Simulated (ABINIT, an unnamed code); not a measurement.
# How the form of the self-energy moves the gap of AlCl3 (C2/m)

Aim: compare treatments of exchange, screening and correlation for the gap of AlCl3 (C2/m).

Program: ABINIT 10.8.3. Level of theory: PBEsol and many-body steps on it, plane waves. Results are calculated unless marked as measured.

**1. The starting structure**

The structure is monoclinic, space group C2/m (No. 12). The conventional cell has a = 5.914 Å, b = 10.234 Å, c = 6.148 Å, α = 90.00°, β = 108.25°, γ = 90.00°. Al has 6 Cl at 2.31 Å nearest. Cl has 2 Al at 2.31 Å nearest. Cl has 2 Al at 2.31 Å nearest. Farther neighbours and most contacts between anions are not listed.

The cell and positions come from the Crystallography Open Database and are kept as given unless a step says otherwise.

**2. Empty states on the mesh, 2×2×2 mesh, 605 bands**

This step: ABINIT 10.8.3; DFT, PBEsol, plane waves, norm-conserving pseudopotentials.

The sums over transitions need many empty states on a uniform mesh; this step solves for them.

Input file run.abi:

```
acell 3*1.0 Angstrom
rprim 
  2.957000000000 -5.117000000000 0.000000000000
  2.957000000000 5.117000000000 0.000000000000
  -1.925331082300 0.000000000000 5.838750227900
ntypat 2
znucl 13 17
natom 8
typat 1 1 2 2 2 2 2 2
xred 
  0.833800000000 0.166200000000 0.000000000000
  0.166200000000 0.833800000000 0.000000000000
  0.069510000000 0.426890000000 0.775200000000
  0.573110000000 0.930490000000 0.224800000000
  0.930490000000 0.573110000000 0.224800000000
  0.426890000000 0.069510000000 0.775200000000
  0.214700000000 0.214700000000 0.226300000000
  0.785300000000 0.785300000000 0.773700000000
pp_dirpath "pseudos"
pseudos "Al.upf, Cl.upf"
ecut 25
ngkpt 2 2 2
nshiftk 1
shiftk 0 0 0
kptopt 1
chksymbreak 0
iscf -2
irdden 1
istwfk *1
nband 605
nbdbuf 54
tolwfr 1e-09
nstep 60
prtvol 0
indata_prefix "in"
outdata_prefix "out"
tmpdata_prefix "tmp"
```

On the command line:

```console
> OMP_NUM_THREADS=1 mpirun -n 4 abinit run.abi > log
```

Numbers of over 12 decimals in the logs are rounded to 6 here.

Log:

```text
.Version 10.8.3 of ABINIT. v10.8.2 released Aug 2026.

 Symmetries : space group C2/m (# 12); Bravais mC (1-face-center monocl.)
[... echo of the input left out ...]
== DATASET  1 ==================================================================
-   mpi_nproc: 4, omp_nthreads: 1 (-1 if OMP is not activated)

--- !DatasetInfo
iteration_state: {dtset: 1, }
dimensions: {natom: 8, nkpt: 6, mband: 605, nsppol: 1, nspinor: 1, nspden: 1, mpw: 7136, }
cutoff_energies: {ecut:  25.0, pawecutdg:  -1.0, }
[...]
4.36734    4.36773    4.37825    4.38589    4.39011    4.39169    4.39527    4.40623
   4.40936    4.41142    4.41536    4.42161    4.42611    4.42899    4.43395    4.44016
   4.45353    4.45596    4.46974    4.47073    4.47500
 prteigrs : prtvol=0 or 1, do not print more k-points.

== END DATASET(S) ==============================================================
================================================================================

 -outvars: echo values of variables after computation  --------
            nband         605
             nkpt           6
          spgroup          12
 [... the other variables as echoed above ...]

 Calculation completed.
```

The job ended after 15 min (4 MPI ranks of Arm Neoverse V1, shared host; peak memory 0.83 GiB; 60 min of CPU time).

Numbers from this step:

| Item | Value |
| --- | --- |
| gap | 5.152 eV |
| k of the valence top | 0.5, 0.5, 0 |
| k of the conduction bottom | 0.5, 0, 0.5 |
| least direct gap | 5.229 eV |
| k points computed | 6 |
| lowest point of the top converged band, above the valence top | 113.2181 eV |

On this mesh the gap is 5.152 eV.

The density comes from a self-consistent run that is not shown.

**3. Screening, 2×2×2 mesh, 239 bands, screening to 141.5 eV**

The RPA dielectric matrix is built and inverted for each q.

This step: RPA screening on PBEsol, plane waves, norm-conserving pseudopotentials.

run.abi, as its differences from that of step 2:

```diff
@@ -26,10 +26,11 @@
 chksymbreak 0
-iscf -2
-irdden 1
 istwfk *1
-nband 605
-nbdbuf 54
-tolwfr 1e-09
-nstep 60
-prtvol 0
+occopt 1
+irdwfk 1
+optdriver 3
+nband 239
+ecuteps 5.2
+inclvkb 2
+awtr 1
+symchi 1
 indata_prefix "in"
```

Log:

```text
.Version 10.8.3 of ABINIT. v10.8.2 released Aug 2026.

 Symmetries : space group C2/m (# 12); Bravais mC (1-face-center monocl.)
[... echo of the input left out ...]
== DATASET  1 ==================================================================
-   mpi_nproc: 4, omp_nthreads: 1 (-1 if OMP is not activated)

--- !DatasetInfo
iteration_state: {dtset: 1, }
dimensions: {natom: 8, nkpt: 6, mband: 239, nsppol: 1, nspinor: 1, nspden: 1, mpw: 7136, }
cutoff_energies: {ecut:  25.0, pawecutdg:  -1.0, }
electrons: {nelect:   4.80000000E+01, charge:   0.00000000E+00, occopt:   1.00000000E+00, tsmear:   1.00000000E-02, }

 SCREENING: Calculation of the susceptibility and dielectric matrices

 Based on a program developped by R.W. Godby, V. Olevano, G. Onida, and L. Reining.
 Incorporated in ABINIT by V. Olevano, G.-M. Rignanese, and M. Torrent.
.Using double precision arithmetic ; gwpc =  8

[... cell and pseudopotentials left out ...]
--------------------------------------------------------------------------------

 ==== K-mesh for the wavefunctions ====
 Number of points in the irreducible wedge :     6
[... list of points left out ...]
 Together with  4 symmetry operations and time-reversal symmetry
 yields     8 points in the full Brillouin Zone.

 ==== Q-mesh for the screening function ====
 Number of points in the irreducible wedge :     6
[... list of points left out ...]
 Together with  4 symmetry operations and time-reversal symmetry
 yields     8 points in the full Brillouin Zone.

 setmesh: FFT mesh size selected  =    32x   32x   40
          total number of points  =        40960

 vcoul_init : cutoff-mode = AUXILIARY_FUNCTION
 q-points for optical limit:   1
     1)      0.000010    0.000020    0.000030

- screening: taking advantage of time-reversal symmetry
- Maximum band index for partially occupied states nbvw = 24
- Remaining bands to be divided among processors   nbcw = 215
- Number of bands treated by each node ~53

 Number of electrons calculated from density =   48.0000; Expected =   48.0000
 average of density, n =  0.040256
 r_s =    1.8101
 omega_plasma =   19.3539 [eV]

 calculating chi0 at frequencies [eV] :
  1    0.000000E+00    0.000000E+00
  2    0.000000E+00    1.935395E+01

--------------------------------------------------------------------------------
  q-point number  1        q = ( 0.000000, 0.000000, 0.000000) [r.l.u.]
--------------------------------------------------------------------------------
[... chi0 elements left out ...]
 For q-point:  0.000010 0.000020 0.000030
  dielectric constant =   2.9119
  dielectric constant without local fields =   3.6664

  Average fulfillment of the sum rule on Im[epsilon] for q-point    1 :     72.30  [%]
[... wings left out ...]
  q-point number  2        q = ( 0.500000, 0.000000, 0.000000) [r.l.u.]
--------------------------------------------------------------------------------
[... chi0 elements left out ...]
  Average fulfillment of the sum rule on Im[epsilon] for q-point    2 :     75.32  [%]

 [... 4 further q-points ...]
```

Run time: 2.4 min. Hardware: 4 MPI ranks; peak memory 1.9 GiB.

This step gave:

```yaml
eps_infinity_with_local_fields_on_this_mesh_along_the_program_s_q_direction: 2.912
the_same_without_local_fields: 3.666
plasma_frequency: 19.35 eV
plane_waves_in_the_screening_matrix: 667
```

Local fields lower ε∞ by 21 %. On a Γ-centred mesh this coarse the value itself is usually too large, while a short band sum pulls it down.

**4. G0W0, Godby-Needs plasmon pole**

The self-energy is evaluated for the states that the input lists, and the levels follow from it, in one-shot runs by the linearised quasiparticle equation.

This step: G0W0 on PBEsol, plane waves, norm-conserving pseudopotentials.

run.abi, as its differences from that of step 3:

```diff
@@ -29,8 +29,19 @@
 irdwfk 1
-optdriver 3
+optdriver 4
 nband 239
+gwcalctyp 0
+ecutsigx 25
+symsigma 1
+nkptgw 3
+kptgw 
+  0.5000000000 0.5000000000 0.0000000000
+  0.5000000000 0.0000000000 0.5000000000
+  0.0000000000 0.0000000000 0.0000000000
+bdgw 
+  23 26
+  23 26
+  23 26
 ecuteps 5.2
-inclvkb 2
-awtr 1
-symchi 1
+irdscr 1
+ppmodel 1
 indata_prefix "in"
```

Log:

```text
.Version 10.8.3 of ABINIT. v10.8.2 released Aug 2026.

 Symmetries : space group C2/m (# 12); Bravais mC (1-face-center monocl.)
[... echo of the input left out ...]
== DATASET  1 ==================================================================
-   mpi_nproc: 4, omp_nthreads: 1 (-1 if OMP is not activated)

--- !DatasetInfo
iteration_state: {dtset: 1, }
dimensions: {natom: 8, nkpt: 6, mband: 239, nsppol: 1, nspinor: 1, nspden: 1, mpw: 7136, }
cutoff_energies: {ecut:  25.0, pawecutdg:  -1.0, }
electrons: {nelect:   4.80000000E+01, charge:   0.00000000E+00, occopt:   1.00000000E+00, tsmear:   1.00000000E-02, }

 SIGMA: Calculation of the GW corrections

 Based on a program developped by R.W. Godby, V. Olevano, G. Onida, and L. Reining.
 Incorporated in ABINIT by V. Olevano, G.-M. Rignanese, and M. Torrent.
.Using double precision arithmetic ; gwpc =  8

[... cell and pseudopotentials left out ...]
--------------------------------------------------------------------------------

 ==== K-mesh for the wavefunctions ====
 Number of points in the irreducible wedge :     6
[... list of points left out ...]
 Together with  4 symmetry operations and time-reversal symmetry
 yields     8 points in the full Brillouin Zone.

 ==== Q-mesh for screening function ====
 Number of points in the irreducible wedge :     6
[... list of points left out ...]
 Together with  4 symmetry operations and time-reversal symmetry
 yields     8 points in the full Brillouin Zone.

 vcoul_init : cutoff-mode = AUXILIARY_FUNCTION
 q-points for optical limit:   1
     1)      0.000010    0.000020    0.000030
 setmesh: FFT mesh size selected  =    45x   45x   50
          total number of points  =       101250

 Number of electrons calculated from density =   48.0000; Expected =   48.0000
 average of density, n =  0.040256
 r_s =    1.8101
 omega_plasma =   19.3539 [eV]

 === KS Band Gaps ===
  >>>> For spin  1
   Minimum direct gap =   5.2294 [eV], located at k-point      :   0.5000  0.5000  0.0000
   Fundamental gap    =   5.1514 [eV], Top of valence bands at :   0.5000  0.5000  0.0000
                                       Bottom of conduction at :   0.5000  0.0000  0.5000
 SIGMA fundamental parameters:
 PLASMON POLE MODEL  1
 number of plane-waves for SigmaX                 7133
 number of plane-waves for SigmaC and W            667
 number of plane-waves for wavefunctions          7133
 number of bands                                   239
 number of independent spin polarizations            1
 number of spinorial components                      1
 number of k-points in IBZ                           6
 number of q-points in IBZ                           6
 number of symmetry operations                       4
 number of k-points in BZ                            8
 number of q-points in BZ                            8
 number of frequencies for dSigma/dE                 9
 frequency step for dSigma/dE [eV]                0.25
 number of omega for Sigma on real axis              0
 max omega for Sigma on real axis  [eV]           0.00
 zcut for avoiding poles [eV]                     0.10

 EPSILON^-1 parameters (SCR file):
 dimension of the eps^-1 matrix on file            667
 dimension of the eps^-1 matrix used               667
 number of plane-waves for wavefunctions          7133
 number of bands                                   239
 number of q-points in IBZ                           6
 number of frequencies                               2
 number of real frequencies                          1
 number of imag frequencies                          1

 matrix elements of self-energy operator (all in [eV])

 Perturbative Calculation

--- !SelfEnergy_ee
iteration_state: {dtset: 1, }
kpoint     : [   0.500,    0.500,    0.000, ]
spin       : 1
KS_gap     :    5.229
QP_gap     :    7.922
Delta_QP_KS:    2.693
data: !SigmaeeData |
     Band     E0 <VxcDFT>   SigX SigC(E0)      Z dSigC/dE  Sig(E)    E-E0       E
       23   0.539 -14.505 -18.603   2.381   0.806  -0.241 -15.889  -1.385  -0.846
       24   0.897 -14.768 -18.800   2.361   0.806  -0.240 -16.116  -1.348  -0.451
       25   6.126 -10.787  -6.132  -3.050   0.838  -0.193  -9.442   1.345   7.471
       26   6.995 -11.841  -6.774  -3.293   0.829  -0.206 -10.370   1.471   8.466

--- !SelfEnergy_ee
iteration_state: {dtset: 1, }
kpoint     : [   0.500,    0.000,    0.500, ]
spin       : 1
KS_gap     :    5.340
QP_gap     :    8.048
Delta_QP_KS:    2.708
data: !SigmaeeData |
     Band     E0 <VxcDFT>   SigX SigC(E0)      Z dSigC/dE  Sig(E)    E-E0       E
       23   0.539 -14.343 -18.529   2.435   0.805  -0.242 -15.753  -1.410  -0.870
       24   0.708 -14.606 -18.668   2.369   0.807  -0.240 -15.972  -1.366  -0.657
[...]
--- !SelfEnergy_ee
iteration_state: {dtset: 1, }
kpoint     : [   0.000,    0.000,    0.000, ]
spin       : 1
KS_gap     :    5.552
QP_gap     :    8.108
Delta_QP_KS:    2.556
data: !SigmaeeData |
     Band     E0 <VxcDFT>   SigX SigC(E0)      Z dSigC/dE  Sig(E)    E-E0       E
[...]
24   0.710 -14.700 -18.689   2.327   0.807  -0.240 -16.041  -1.340  -0.631
       25   6.262 -10.660  -5.908  -3.304   0.839  -0.191  -9.445   1.216   7.478
       26   6.389 -11.203  -6.350  -3.129   0.834  -0.199  -9.765   1.439   7.827

== END DATASET(S) ==============================================================
================================================================================

 -outvars: echo values of variables after computation  --------
           etotal      0.0000000000E+00
            nband         239
             nkpt           6
          spgroup          12
 [... the other variables as echoed above ...]

 Calculation completed.
```

Run time: 1.7 min. Hardware: 4 MPI ranks; peak memory 2.1 GiB.

This step gave:

```yaml
g0w0_gap_on_the_points_computed: 7.842 eV
starting_gap_on_the_mesh: 5.152 eV
k_of_the_valence_top: 0.5, 0.5, 0
k_of_the_conduction_bottom: 0.5, 0, 0.5
z_at_the_valence_top: 0.806
z_at_the_conduction_bottom: 0.839
least_direct_g0w0_gap_on_the_computed_points: 7.922 eV
```

The gap on the mesh goes from 5.15 eV to 7.84 eV, a correction of +2.69 eV.

**5. G0W0, von der Linden-Horsch plasmon pole**

run.abi, as its differences from that of step 4:

```diff
@@ -45,3 +45,3 @@
 irdscr 1
-ppmodel 1
+ppmodel 3
 indata_prefix "in"
```

Log:

```text
.Version 10.8.3 of ABINIT. v10.8.2 released Aug 2026.

 Symmetries : space group C2/m (# 12); Bravais mC (1-face-center monocl.)
[... echo of the input left out ...]
== DATASET  1 ==================================================================
-   mpi_nproc: 4, omp_nthreads: 1 (-1 if OMP is not activated)

--- !DatasetInfo
iteration_state: {dtset: 1, }
dimensions: {natom: 8, nkpt: 6, mband: 239, nsppol: 1, nspinor: 1, nspden: 1, mpw: 7136, }
cutoff_energies: {ecut:  25.0, pawecutdg:  -1.0, }
electrons: {nelect:   4.80000000E+01, charge:   0.00000000E+00, occopt:   1.00000000E+00, tsmear:   1.00000000E-02, }

 SIGMA: Calculation of the GW corrections

 Based on a program developped by R.W. Godby, V. Olevano, G. Onida, and L. Reining.
 Incorporated in ABINIT by V. Olevano, G.-M. Rignanese, and M. Torrent.
.Using double precision arithmetic ; gwpc =  8

[... cell and pseudopotentials left out ...]
--------------------------------------------------------------------------------

 ==== K-mesh for the wavefunctions ====
 Number of points in the irreducible wedge :     6
[... list of points left out ...]
 Together with  4 symmetry operations and time-reversal symmetry
 yields     8 points in the full Brillouin Zone.

 ==== Q-mesh for screening function ====
 Number of points in the irreducible wedge :     6
[... list of points left out ...]
 Together with  4 symmetry operations and time-reversal symmetry
 yields     8 points in the full Brillouin Zone.

 vcoul_init : cutoff-mode = AUXILIARY_FUNCTION
 q-points for optical limit:   1
     1)      0.000010    0.000020    0.000030
 setmesh: FFT mesh size selected  =    45x   45x   50
          total number of points  =       101250

 Number of electrons calculated from density =   48.0000; Expected =   48.0000
[...]
number of plane-waves for wavefunctions          7133
 number of bands                                   239
 number of q-points in IBZ                           6
 number of frequencies                               2
 number of real frequencies                          1
 number of imag frequencies                          1

 matrix elements of self-energy operator (all in [eV])

 Perturbative Calculation

--- !SelfEnergy_ee
iteration_state: {dtset: 1, }
kpoint     : [   0.500,    0.500,    0.000, ]
spin       : 1
KS_gap     :    5.229
QP_gap     :    8.048
Delta_QP_KS:    2.818
data: !SigmaeeData |
     Band     E0 <VxcDFT>   SigX SigC(E0)      Z dSigC/dE  Sig(E)    E-E0       E
       23   0.539 -14.505 -18.603   2.103   0.855  -0.169 -16.211  -1.707  -1.168
       24   0.897 -14.768 -18.800   2.095   0.854  -0.171 -16.423  -1.655  -0.759
       25   6.126 -10.787  -6.132  -3.330   0.878  -0.139  -9.624   1.163   7.289
[...]
--- !SelfEnergy_ee
iteration_state: {dtset: 1, }
kpoint     : [   0.500,    0.000,    0.500, ]
spin       : 1
KS_gap     :    5.340
QP_gap     :    8.178
Delta_QP_KS:    2.838
data: !SigmaeeData |
     Band     E0 <VxcDFT>   SigX SigC(E0)      Z dSigC/dE  Sig(E)    E-E0       E
[...]
--- !SelfEnergy_ee
iteration_state: {dtset: 1, }
kpoint     : [   0.000,    0.000,    0.000, ]
spin       : 1
KS_gap     :    5.552
QP_gap     :    8.231
Delta_QP_KS:    2.678
data: !SigmaeeData |
     Band     E0 <VxcDFT>   SigX SigC(E0)      Z dSigC/dE  Sig(E)    E-E0       E
[...]
25   6.262 -10.660  -5.908  -3.581   0.878  -0.139  -9.632   1.029   7.291
       26   6.389 -11.203  -6.350  -3.402   0.875  -0.143  -9.934   1.269   7.658

== END DATASET(S) ==============================================================
================================================================================

 -outvars: echo values of variables after computation  --------
           etotal      0.0000000000E+00
            nband         239
             nkpt           6
          spgroup          12
 [... the other variables as echoed above ...]

 Calculation completed.
```

It took 40 s on 4 MPI ranks; peak memory 1.8 GiB; 2.7 min of CPU time.

This step gave:

- G0W0 gap on the points computed: 7.965 eV
- starting gap on the mesh: 5.152 eV
- k of the valence top: 0.5, 0.5, 0
- k of the conduction bottom: 0.5, 0, 0.5
- Z at the valence top: 0.854
- Z at the conduction bottom: 0.878
- least direct G0W0 gap on the computed points: 8.048 eV

Against G0W0 in ABINIT (2×2×2 mesh, 239 bands, screening to 141.5 eV, Godby-Needs plasmon pole), the gap moves by +0.123 eV.

**6. G0W0, Engel-Farid plasmon pole**

run.abi, as its differences from that of step 5:

```diff
@@ -45,3 +45,3 @@
 irdscr 1
-ppmodel 3
+ppmodel 4
 indata_prefix "in"
```

Log:

```text
.Version 10.8.3 of ABINIT. v10.8.2 released Aug 2026.

 Symmetries : space group C2/m (# 12); Bravais mC (1-face-center monocl.)
[... echo of the input left out ...]
== DATASET  1 ==================================================================
-   mpi_nproc: 4, omp_nthreads: 1 (-1 if OMP is not activated)

--- !DatasetInfo
iteration_state: {dtset: 1, }
dimensions: {natom: 8, nkpt: 6, mband: 239, nsppol: 1, nspinor: 1, nspden: 1, mpw: 7136, }
cutoff_energies: {ecut:  25.0, pawecutdg:  -1.0, }
[...]
Band     E0 <VxcDFT>   SigX SigC(E0)      Z dSigC/dE  Sig(E)    E-E0       E
[...]
25   6.262 -10.660  -5.908  -3.463   0.850  -0.176  -9.564   1.097   7.359
       26   6.389 -11.203  -6.350  -3.266   0.844  -0.184  -9.862   1.341   7.730

== END DATASET(S) ==============================================================
================================================================================

 -outvars: echo values of variables after computation  --------
           etotal      0.0000000000E+00
            nband         239
             nkpt           6
          spgroup          12
 [... the other variables as echoed above ...]

 Calculation completed.
```

It took 41 s on 4 MPI ranks; peak memory 1.8 GiB; 2.7 min of CPU time.

Numbers from this step:

```yaml
g0w0_gap_on_the_points_computed: 7.941 eV
starting_gap_on_the_mesh: 5.152 eV
k_of_the_valence_top: 0.5, 0.5, 0
k_of_the_conduction_bottom: 0.5, 0, 0.5
least_direct_g0w0_gap_on_the_computed_points: 8.022 eV
```

Against G0W0 in ABINIT (2×2×2 mesh, 239 bands, screening to 141.5 eV, Godby-Needs plasmon pole), the gap moves by +0.099 eV.

(Continued in part 2 of 2.)

[Paths, hosts, dates, memory and timing lines, banners, echoed tables and standing remarks are left out of the program output.]

[Logs are printed without paths, hosts, clocks, repeated set-up lines and the standing remarks that a program may print on its own settings, such as how far it seeks lower states.]

[Runs of the session that timed out or met a known fault of the program may be left out.]

[Hosts, paths, dates, database ids (printed as entryN), source tags and the programs' standing remarks are cut or masked in the printed files.]

[G0W0 gaps are taken among the corrected bands and points alone; a level outside them can change the order at an edge.]

[Where the unnamed code stands beside ABINIT at settings called matched, ABINIT's density can come from a denser mesh and the files from another edition; pairs whose starting gaps differed by over 0.03 eV were left out, so agreement reads better than it is.]
